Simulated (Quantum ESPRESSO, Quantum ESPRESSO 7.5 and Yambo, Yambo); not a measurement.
# BN (R3m): G0W0 with Yambo, start to end

How does a plane-wave GW calculation on BN (R3m) run from the first input to the gap?

Program: Quantum ESPRESSO 7.5 and Yambo 5.3.0. Level of theory: LDA and many-body steps on it, plane waves. Results are calculated unless marked as measured.

Report form: the programs' logs are mostly left out.

**1. Set-up**

It takes space group R3m (No. 160, trigonal). Conventional cell: a = 2.502 Å, b = 2.502 Å, c = 10.119 Å, α = 90.00°, β = 90.00°, γ = 120.00°. Nearest to B lie 3 N at 1.44 Å. Nearest to N lie 3 B at 1.44 Å. Farther neighbours and most contacts between anions are not listed.

Coordinates:

```cif
data_structure
_symmetry_space_group_name_H-M 'R3m:H'
_symmetry_Int_Tables_number 160
_cell_length_a 2.5022
_cell_length_b 2.5022
_cell_length_c 10.1188
_cell_angle_alpha 90.000
_cell_angle_beta 90.000
_cell_angle_gamma 120.000
_cell_volume 54.87
loop_
_atom_site_label
_atom_site_type_symbol
_atom_site_symmetry_multiplicity
_atom_site_Wyckoff_symbol
_atom_site_fract_x
_atom_site_fract_y
_atom_site_fract_z
_atom_site_occupancy
B1 B 3 a 0.00000 0.00000 0.00033 1
N1 N 3 a 0.66667 0.33333 0.00057 1
```

The cell and positions are those that the Materials Project relaxed with its own functionals (PBE, PBE+U or r2SCAN), kept fixed. This is not the form that BN usually takes at ambient conditions.

**2. Ground state**

This step: Quantum ESPRESSO 7.5; DFT, LDA, plane waves, norm-conserving pseudopotentials.

The ground-state density comes first.

The input, pw.in:

```
&control
  calculation = 'scf'
  prefix = 'x'
  outdir = 'o'
  pseudo_dir = 'pseudo'
/
&system
  ibrav = 0
  nat = 2
  ntyp = 2
  ecutwfc = 72.0
  nbnd = 9
  force_symmorphic = .true.
/
&electrons
  conv_thr = 1e-10
  electron_maxstep = 80
  mixing_beta = 0.5
/
ATOMIC_SPECIES
  B 10.81 B.upf
  N 14.007 N.upf
CELL_PARAMETERS angstrom
  1.2511217832 0.7223354983 3.3729344033
  -1.2511217832 0.7223354983 3.3729344033
  0.0000000000 -1.4446709967 3.3729344033
ATOMIC_POSITIONS crystal
  B 0.9996712000 0.9996712000 0.9996712000
  N 0.3327618000 0.3327618000 0.3327618000
K_POINTS automatic
  10 10 10 0 0 0
```

Run with:

```sh
$ OMP_NUM_THREADS=1 mpirun -n 8 pw.x -nk 8 -in pw.in > pw.out
```

It took 3.9 s on 8 MPI ranks of AMD EPYC 7B13 (Zen 3), shared host; peak memory 0.44 GiB; 29 s of CPU time.

This step gave:

| Item | Value |
| --- | --- |
| total energy | -365.2047 eV |
| gap | 4.094 eV |
| k of the valence top | 0, 0.3, -0.3 |
| k of the conduction bottom | 0, -0.5, -0.5 |
| least direct gap | 4.781 eV |

The gap is indirect, with the least direct gap 0.69 eV higher.

**3. Bands along the symmetry lines**

The cheap functional maps the bands first; the places of the edges decide which points the dearer methods must see.

The input, pw.in:

```
&control
  calculation = 'bands'
  prefix = 'x'
  outdir = 'o'
  pseudo_dir = 'pseudo'
/
&system
  ibrav = 0
  nat = 2
  ntyp = 2
  ecutwfc = 72.0
  nbnd = 10
  force_symmorphic = .true.
/
&electrons
  conv_thr = 1e-9
  electron_maxstep = 80
  diago_full_acc = .true.
  diago_thr_init = 5e-6
/
ATOMIC_SPECIES
  B 10.81 B.upf
  N 14.007 N.upf
CELL_PARAMETERS angstrom
  1.2511217832 0.7223354983 3.3729344033
  -1.2511217832 0.7223354983 3.3729344033
  0.0000000000 -1.4446709967 3.3729344033
ATOMIC_POSITIONS crystal
  B 0.9996712000 0.9996712000 0.9996712000
  N 0.3327618000 0.3327618000 0.3327618000
K_POINTS crystal
  59
  0.00000000 0.00000000 0.00000000 1
  -0.06250000 -0.06250000 -0.06250000 1
  -0.12500000 -0.12500000 -0.12500000 1
  -0.18750000 -0.18750000 -0.18750000 1
  -0.25000000 -0.25000000 -0.25000000 1
  -0.31250000 -0.31250000 -0.31250000 1
  -0.37500000 -0.37500000 -0.37500000 1
  -0.43750000 -0.43750000 -0.43750000 1
  -0.50000000 -0.50000000 -0.50000000 1
  -0.50000000 -0.46215525 -0.53784475 1
  -0.50000000 -0.42431050 -0.57568950 1
  -0.50000000 -0.38646574 -0.61353426 1
  -0.50000000 -0.34862099 -0.65137901 1
  -0.50000000 -0.31077624 -0.68922376 1
  -0.50000000 -0.27293149 -0.72706852 1
  -0.50000000 -0.23508673 -0.76491327 1
  -0.50000000 -0.19724198 -0.80275802 1
  -0.19724198 0.19724198 -0.50000000 1
  -0.17258673 0.17258673 -0.50000000 1
  -0.14793149 0.14793149 -0.50000000 1
  -0.12327624 0.12327624 -0.50000000 1
  -0.09862099 0.09862099 -0.50000000 1
  -0.07396574 0.07396574 -0.50000000 1
  -0.04931050 0.04931050 -0.50000000 1
  -0.02465525 0.02465525 -0.50000000 1
  0.00000000 0.00000000 -0.50000000 1
  0.00000000 0.00000000 -0.43750000 1
  0.00000000 0.00000000 -0.37500000 1
  0.00000000 0.00000000 -0.31250000 1
  0.00000000 0.00000000 -0.25000000 1
  0.00000000 0.00000000 -0.18750000 1
  0.00000000 0.00000000 -0.12500000 1
  0.00000000 0.00000000 -0.06250000 1
  0.00000000 0.00000000 0.00000000 1
  0.00000000 0.04357762 -0.04357762 1
  0.00000000 0.08715525 -0.08715525 1
  0.00000000 0.13073287 -0.13073287 1
  0.00000000 0.17431050 -0.17431050 1
  0.00000000 0.21788812 -0.21788812 1
  0.00000000 0.26146574 -0.26146574 1
  0.00000000 0.30504337 -0.30504337 1
  -0.00000000 0.34862099 -0.34862099 1
  -0.34862099 0.00000000 -0.65137901 1
  -0.36754337 0.00000000 -0.63245663 1
  -0.38646574 0.00000000 -0.61353426 1
  -0.40538812 0.00000000 -0.59461188 1
  -0.42431050 0.00000000 -0.57568950 1
  -0.44323287 0.00000000 -0.55676713 1
  -0.46215525 0.00000000 -0.53784475 1
  -0.48107762 0.00000000 -0.51892238 1
  -0.50000000 0.00000000 -0.50000000 1
  -0.43750000 0.00000000 -0.43750000 1
  -0.37500000 0.00000000 -0.37500000 1
  -0.31250000 0.00000000 -0.31250000 1
  -0.25000000 0.00000000 -0.25000000 1
  -0.18750000 0.00000000 -0.18750000 1
  -0.12500000 0.00000000 -0.12500000 1
  -0.06250000 0.00000000 -0.06250000 1
  0.00000000 0.00000000 0.00000000 1
```

Wall time 2 s (8 MPI ranks); peak memory 0.05 GiB; 14 s of CPU time.

Numbers from this step:

| Quantity | Value |
| --- | --- |
| gap | 4.076 eV |
| k of the valence top | -0.1479, 0.1479, -0.5 |
| k of the conduction bottom | -0.5, 0, -0.5 |
| least direct gap | 4.618 eV |

The gap is 4.076 eV, −0.018 eV from the run before at this level.

The electronic bands at the labelled points (eV, zero at the top of the highest filled band; v1 is the highest filled band, c1 the lowest empty one):

| point | v4 | v3 | v2 | v1 | c1 | c2 | c3 | c4 |
| --- | --- | --- | --- | --- | --- | --- | --- | --- |
| Γ | -17.61 | -4.26 | -1.36 | -1.36 | 4.83 | 11.62 | 11.62 | 12.89 |
| halfway | -17.48 | -5.39 | -1.36 | -1.36 | 7.13 | 11.58 | 11.58 | 12.73 |
| T | -17.33 | -6.29 | -1.37 | -1.37 | 9.75 | 11.54 | 11.54 | 12.29 |
| halfway | -16.09 | -5.01 | -4.47 | -3.60 | 8.36 | 12.01 | 13.25 | 14.51 |
| H2 | -13.82 | -8.03 | -6.87 | -0.44 | 4.66 | 12.11 | 13.85 | 15.78 |
| jump to H0 | -13.82 | -8.03 | -6.87 | -0.44 | 4.66 | 12.11 | 13.85 | 15.78 |
| halfway | -14.04 | -8.53 | -5.86 | -0.22 | 4.96 | 11.53 | 13.52 | 14.20 |
| L | -14.38 | -8.96 | -4.16 | -0.66 | 5.12 | 9.91 | 12.68 | 14.67 |
| halfway | -16.42 | -5.10 | -2.97 | -2.95 | 6.87 | 9.54 | 11.35 | 16.06 |
| Γ | -17.61 | -4.26 | -1.36 | -1.36 | 4.83 | 11.62 | 11.62 | 12.89 |
| halfway | -15.93 | -5.74 | -4.12 | -2.20 | 7.55 | 8.26 | 12.66 | 15.04 |
| S0 | -13.76 | -8.03 | -7.04 | -0.17 | 4.48 | 12.04 | 13.61 | 16.15 |
| jump to S2 | -13.76 | -8.03 | -7.04 | -0.17 | 4.48 | 12.04 | 13.61 | 16.15 |
| halfway | -14.10 | -8.58 | -5.35 | -0.91 | 4.25 | 11.48 | 13.41 | 16.66 |
| F | -14.31 | -8.83 | -4.21 | -1.25 | 4.08 | 9.92 | 13.84 | 17.15 |
| halfway | -16.37 | -5.05 | -3.33 | -3.01 | 7.32 | 9.54 | 11.35 | 16.02 |
| Γ | -17.61 | -4.26 | -1.36 | -1.36 | 4.83 | 11.62 | 11.62 | 12.89 |

**4. Empty states on the mesh, 4×4×4 mesh, 45 bands**

The sums over transitions need many empty states on a uniform mesh; this step solves for them.

The input, pw.in:

```
&control
  calculation = 'nscf'
  prefix = 'x'
  outdir = 'o'
  pseudo_dir = 'pseudo'
/
&system
  ibrav = 0
  nat = 2
  ntyp = 2
  ecutwfc = 72.0
  nbnd = 45
  force_symmorphic = .true.
/
&electrons
  conv_thr = 1e-9
  electron_maxstep = 80
  diago_full_acc = .true.
  diago_thr_init = 5e-6
/
ATOMIC_SPECIES
  B 10.81 B.upf
  N 14.007 N.upf
CELL_PARAMETERS angstrom
  1.2511217832 0.7223354983 3.3729344033
  -1.2511217832 0.7223354983 3.3729344033
  0.0000000000 -1.4446709967 3.3729344033
ATOMIC_POSITIONS crystal
  B 0.9996712000 0.9996712000 0.9996712000
  N 0.3327618000 0.3327618000 0.3327618000
K_POINTS automatic
  4 4 4 0 0 0
```

Run with:

```sh
$ OMP_NUM_THREADS=1 mpirun -n 8 pw.x -nk 4 -in pw.in > pw.out
```

Run time: 2 s. Hardware: 8 MPI ranks; peak memory 0.05 GiB.

This step gave:

| Item | Value |
| --- | --- |
| gap | 4.679 eV |
| k of the valence top | 0, 0.25, -0.25 |
| k of the conduction bottom | 0, -0.5, -0.5 |
| least direct gap | 5.326 eV |
| k points computed | 13 |
| lowest point of the top converged band, above the valence top | 86.0776 eV |

On this mesh the gap is 4.679 eV. The earlier step found 4.094 eV, so this mesh misses an edge.

**5. Conversion and set-up**

This step: Yambo 5.3.0; conversion and set-up on LDA, plane waves, norm-conserving pseudopotentials.

The states are converted to the many-body program's format and the q mesh is built.

Run with:

```sh
$ (cd o/x.save; p2y > p2y.log; mv SAVE ../..); yambo > setup.log
```

**6. Screening and self-energy, 4×4×4 mesh, 45 bands, screening to 163.3 eV**

Now the one-shot GW correction: screening in the RPA, then the self-energy of the levels asked for.

This step: G0W0 on LDA, plane waves, norm-conserving pseudopotentials.

The input, gw1.in:

```
HF_and_locXC
gw0
dyson
ppa
em1d
rim_cut
RandQpts= 1000000
RandGvec= 1 RL
EXXRLvcs= 72 Ry
VXCRLvcs= 288 Ry
Chimod= "HARTREE"
% BndsRnXp
 1 | 45 |
%
NGsBlkXp= 12 Ry
% LongDrXp
 1 | 1 | 1 |
%
% GbndRnge
 1 | 45 |
%
DysSolver= "n"
ExtendOut
PPAPntXp= 27.21138 eV
% QPkrange
 6 | 6 | 3 | 6 |
 7 | 7 | 3 | 6 |
 1 | 1 | 3 | 6 |
%
```

Run with:

```sh
$ OMP_NUM_THREADS=1 mpirun -n 8 yambo -F gw1.in -J gw1 -C gw1 > gw1.log
```

Numbers from this step:

```yaml
g0w0_gap_on_the_points_computed: 6.414 eV
starting_gap_on_the_mesh: 4.679 eV
k_of_the_valence_top: 0, 0.25, -0.25
k_of_the_conduction_bottom: 0, -0.5, -0.5
least_direct_g0w0_gap_on_the_computed_points: 7.197 eV
z_at_the_valence_top: 0.8056
z_at_the_conduction_bottom: 0.8391
```

The gap on the mesh goes from 4.68 eV to 6.41 eV, a correction of +1.73 eV. The start differs from the 4.09 eV found before because the two sample other k points.

Limits: finite bands, cutoff and mesh; coarse k mesh. v1 is the top filled band, c1 the lowest empty one. The levels before and after the correction (eV, zero at the valence-band top of each column):

|  | conduction bottom | valence top |
| --- | --- | --- |
| Kohn-Sham | 4.68 | 0.00 |
| G0W0 | 6.41 | 0.00 |

|  | level | energy (eV) |
| --- | --- | --- |
| Kohn-Sham | (0 0.25 -0.25) v2 | -5.253 |
| Kohn-Sham | (0 0.25 -0.25) v1 | 0.000 |
| Kohn-Sham | (0 0.25 -0.25) c1 | 6.314 |
| Kohn-Sham | (0 0.25 -0.25) c2 | 10.714 |
| Kohn-Sham | (0 -0.5 -0.5) v2 | -3.610 |
| Kohn-Sham | (0 -0.5 -0.5) v1 | -0.646 |
| Kohn-Sham | (0 -0.5 -0.5) c1 | 4.679 |
| Kohn-Sham | (0 -0.5 -0.5) c2 | 10.528 |
| G0W0 | (0 0.25 -0.25) v2 | -5.957 |
| G0W0 | (0 0.25 -0.25) v1 | 0.000 |
| G0W0 | (0 0.25 -0.25) c1 | 8.211 |
| G0W0 | (0 0.25 -0.25) c2 | 12.482 |
| G0W0 | (0 -0.5 -0.5) v2 | -4.092 |
| G0W0 | (0 -0.5 -0.5) v1 | -0.783 |
| G0W0 | (0 -0.5 -0.5) c1 | 6.414 |
| G0W0 | (0 -0.5 -0.5) c2 | 12.586 |

**7. Where the time went**

Times are wall times on the hardware named with each run, good to a factor of about two.

| step | time | memory (GiB) |
| --- | --- | --- |
| ground state | 3.9 s | 0.44 |
| bands along the symmetry lines | 2 s | 0.05 |
| empty states on the mesh | 2 s | 0.05 |

**8. What came out**

```yaml
lda_gap: 4.08 eV, indirect
g0w0_gap_on_the_mesh: 6.41 eV
g0w0_gap_over_the_zone_rigid_shift: 5.81 eV
gw_settings: 4×4×4 mesh, 45 bands, screening to 163.3 eV, Godby-Needs plasmon pole
known_limits: not at the basis limit; coarse k mesh
```

**Reading.** G0W0 moves the gap on the mesh from 4.68 eV to 6.41 eV (+1.73 eV), with Z of 0.81 and 0.84 at the edges. The mesh misses the band edges by 0.60 eV in all; a rigid shift gives 5.81 eV for the zone. Only 3 of the mesh's irreducible points were corrected, so a valley elsewhere could overtake. The dearest step here is «screening and self-energy». Bands and cutoff are finite, so the gap is not at the basis limit. The miss can reach some tenths of an eV and take either sign; the mesh is an error of its own. In the G0W0 run levels were corrected at 3 k points alone, so a gap called «on the mesh» is the least over those, and an edge elsewhere would be missed. A denser mesh or path gives a starting gap of 4.08 eV: the GW mesh misses a band edge, so its gaps are not the fundamental one. The 4×4×4 mesh is coarse for this cell, which bears on the long-range parts of exchange and screening.

[Paths, hosts, dates, memory and timing lines, banners, echoed tables and standing remarks are left out of the program output.]

[Logs are printed without paths, hosts, clocks, repeated set-up lines and the standing remarks that a program may print on its own settings, such as how far it seeks lower states.]

[Runs of the session that timed out or met a known fault of the program may be left out.]

[Hosts, paths, dates, database ids (printed as entryN), source tags and the programs' standing remarks are cut or masked in the printed files.]
